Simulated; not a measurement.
# Monolayer MnIn2Se4: surface electronic structure, part 4 of 5

How far below the vacuum do the levels of monolayer MnIn2Se4 lie, and where along the normal do they sit? Spin–orbit coupling is left out of the bands unless a step names it.

DFT, LDA, plane-wave PAW, default files, scalar-relativistic.

So far, work function, lower face (eV): step 3 (relaxation) 4.46.

## Step 4: Bands by layer (continued)

Shapes are the site's partial DOS without matrix elements, which overweights lines from ligand s bands. Table of intensity by emission energy less the core level's binding energy, zero at the Fermi level; read off at these points; values in % of the unpolarised maximum:

```
emission energy less the core level's binding energy (eV)  Se K-beta valence  Se K-beta valence, E along x  Se K-beta valence, E along y  Se K-beta valence, E along z  Se L3-N1  Mn L-alpha
                                                    -17.0               1.82                          1.79                          1.79                          1.88      7.86       0.108
                                                    -16.0               2.42                          2.38                          2.38                          2.50      19.0       0.144
                                                    -15.0               2.89                          2.86                          2.86                          2.95      29.3       0.209
                                                    -14.0               3.14                          3.10                          3.10                          3.21      64.3       0.402
                                                    -13.0               3.52                          3.48                          3.48                          3.59      99.8        1.29
                                                    -12.0               4.10                          4.09                          4.09                          4.12      58.8        1.51
                                                    -11.0               5.16                          5.18                          5.18                          5.12      18.3       0.440
                                                    -10.0               7.09                          7.15                          7.15                          6.96      8.24       0.411
                                                     -9.0               10.7                          10.9                          10.9                          10.4      4.90       0.516
                                                     -8.0               18.2                          18.5                          18.5                          17.7      3.86       0.753
                                                     -7.0               30.3                          30.7                          30.7                          29.4      5.28        1.56
                                                     -6.0               41.8                          42.6                          42.6                          40.3      5.03        2.65
                                                     -5.0               63.3                          65.4                          65.4                          59.1      4.64        10.4
                                                     -4.0               89.3                          93.4                          93.4                          81.2      4.08        48.5
                                                     -3.3               99.3                           101                           101                          96.3      4.26        62.6
                                                     -3.0               99.9                          99.5                          99.5                           101      4.19        79.9
                                                     -2.7               98.1                          96.1                          96.1                           102      4.03        98.5
                                                     -2.0               84.8                          80.5                          80.5                          93.3      3.28        71.2
                                                     -1.0               56.0                          50.2                          50.2                          67.1      2.30        31.9
                                                      0.0               33.1                          28.3                          28.3                          41.9      1.99        15.4
                                                      1.0               17.9                          15.7                          15.7                          22.2     0.804        2.01
```

Window up to 3.8 eV. Shell moments, by row:

```
element  shell  occupied states an atom  centre of occupied part (eV)  rms width of occupied part (eV)  centre up to the window's top (eV)  rms width up to the window's top (eV)
     Se     4s                    1.775                        -12.63                            2.574                              -11.56                                  4.587
     Se     4p                     4.55                        -3.446                            1.912                              -2.681                                  2.559
     Mn     4s                   0.5508                        -6.794                            4.347                              -3.542                                  5.839
     Mn    4p*                   0.2766                        -2.834                            2.043                               1.452                                  2.478
     Mn     3d                    5.501                        -2.709                            1.563                               -0.95                                  2.361
     In     5s                    1.139                        -6.931                            3.154                              -3.729                                  4.642
     In     5p                    1.545                        -6.416                            4.416                               -1.48                                  5.486
     In     4d                     9.99                        -15.21                           0.9537                              -15.21                                  1.033
```

The spectra weight each projected shell by its atomic cross section (Dirac–Hartree–Slater) and angular factor, for unpolarised light with the analyser at 45° from the beam. Broadening, on top of any smearing of the DOS itself: a Gaussian of 0.1 eV and a Lorentzian of 0.2 eV plus 0.03 times the binding energy (full widths), Fermi edge at 300 K. Each atom is damped by exp[−depth/(λ cos θ)], θ = 0° from the normal, λ from the universal curve. Curves are cut 10 eV under the photon energy, above any shell that the free atom's threshold puts out of reach, or at the lower edge of the window: 11.2 eV at 21.2 eV, 17.8 eV at 60 eV, 17.8 eV at 1486.7 eV and 17.8 eV at 5950 eV. A star in tables and legends marks shells that hold the states left over by the projection (0.4 % of the filled ones), a stand-in for orbitals that the files don't project on. Dipole terms alone, which is rough above 3 keV; no background, satellites or final-state effects.

How the area divides among the shells (%):

```
shell  21.2 eV  60 eV  1486.7 eV  5950 eV
Se 4s      0.0    1.1        8.7     24.5
Se 4p     75.0    1.8       15.3     20.3
Mn 3d     23.5   28.8        2.5      0.4
In 5s      0.0    0.1        1.2      4.1
In 5p      1.4    0.1        0.8      1.9
In 4d      0.0   68.0       71.2     48.3
```

Regions along c: top from 15.3 to 20.9 Å, middle from 10.7 to 13.9 Å, bottom from 3.8 to 9.6 Å.

States with weight above 0.08 nearest the zero at Γ of the zone, within the window kept, -7.3 to 3.9 eV (levels that the program groups as degenerate share a row):

```
E (eV)  weight, total  weight, top  weight, middle  weight, bottom  spin
 -1.81           2.00         0.64            0.79            0.01    up
 -1.27           1.00         0.16            0.20            0.56    up
 -0.92           1.00         0.11            0.13            0.72  down
 -0.51           1.00         0.16            0.24            0.50    up
 -0.10           1.00         0.12            0.55            0.21  down
  0.49           1.00         0.51            0.35            0.03    up
  0.67           2.00         1.95            0.04            0.00    up
  1.02           2.00         1.88            0.09            0.00  down
  1.53           1.00         0.10            0.63            0.01  down
  1.53           1.00         0.04            0.67            0.02    up
```

The largest force component on a free atom is 0.098 eV/Å. The relaxation held a dispersion term that this run leaves out, so the two needn't agree; the term doesn't enter the levels. At the Fermi level the DOS is 1.69 states/eV a cell, and on the broadened curves Se 4p holds 47 % of the total there.

Measured cost: 2.1 min on 4 threads of Arm Neoverse V1, shared host (SCF, states at listed k-points and DOS, LDA, spin-polarised, MnIn2Se4, 7 atoms, k-mesh 12×12×1, cutoff 420 eV).

(Continued in part 5 of 5.)

[Logs are printed without paths, hosts, clocks, repeated set-up lines and the standing remarks that a program may print on its own settings, such as how far it seeks lower states.]

[Hosts, paths, dates, database ids (printed as entryN), source tags and the programs' standing remarks are cut or masked in the printed files.]

[Maps of the electrostatic potential energy from the program leave out the sawtooth potential of an applied field or a dipole correction, so their vacuum need not be flat; work functions include it.]
